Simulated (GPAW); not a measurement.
CuCl (Nantokite), treated twice.

The database entry behind the starting cell differs from later determinations by our own check (0.1 to 0.3 % short, probably kX units), so it need not match the best structure at ambient conditions.

It takes space group F-43m (No. 216, cubic). The conventional cell has a = 5.406 Å, b = 5.406 Å, c = 5.406 Å, α = 90.00°, β = 90.00°, γ = 90.00°. Cu has 4 Cl at 2.34 Å nearest. Cl has 4 Cu at 2.34 Å nearest. Farther neighbours and most contacts between anions are not listed.

```cif
data_structure
_symmetry_space_group_name_H-M 'P 1'
_symmetry_Int_Tables_number 1
_cell_length_a 3.8224
_cell_length_b 3.8224
_cell_length_c 3.8224
_cell_angle_alpha 60.000
_cell_angle_beta 60.000
_cell_angle_gamma 60.000
_cell_volume 39.49
loop_
_atom_site_label
_atom_site_type_symbol
_atom_site_fract_x
_atom_site_fract_y
_atom_site_fract_z
_atom_site_occupancy
Cu1 Cu 0.00000 0.00000 0.00000 1
Cl2 Cl 0.25000 0.25000 0.25000 1
```

The cell and positions come from the Crystallography Open Database and are kept as given unless a step says otherwise.

The first (GPAW, one-shot HSE06 on PBE, PAW, 6×6×6 mesh, static) moved the gap on the mesh from 0.54 eV to 2.74 eV.

What gap does the second give (GPAW, one-shot Hartree-Fock on PBE, PAW, 6×6×6 mesh, static)?

12.59 eV, that is +9.86 eV from the first. Without screening, exchange opens the gap far too much.

The 6×6×6 mesh is coarse for this cell, which bears on the long-range parts of exchange and screening.

Wall times in the study that this comes from, which may hold more runs than are used here (GPAW, CuCl, 2 atoms, cutoff 600 eV), all on 8 MPI ranks of Intel Xeon 6975P-C (Granite Rapids), shared host:

| run | level | k-mesh | wall time |
| --- | --- | --- | --- |
| SCF | PBE | 8×8×8 | 4.3 s |
| hybrid levels | HSE06 on PBE | 6×6×6 | 4.4 s |
| hybrid levels | Hartree-Fock on PBE | 6×6×6 | 4.3 s |

Each time is that of one step. Some steps read the files of earlier runs, which need not all be listed here.

[Paths, hosts, dates, memory and timing lines, banners, echoed tables and standing remarks are left out of the program output.]

[Logs are printed without paths, hosts, clocks, repeated set-up lines and the standing remarks that a program may print on its own settings, such as how far it seeks lower states.]

[Runs of the session that timed out or met a known fault of the program may be left out.]

[Hosts, paths, dates, database ids (printed as entryN), source tags and the programs' standing remarks are cut or masked in the printed files.]
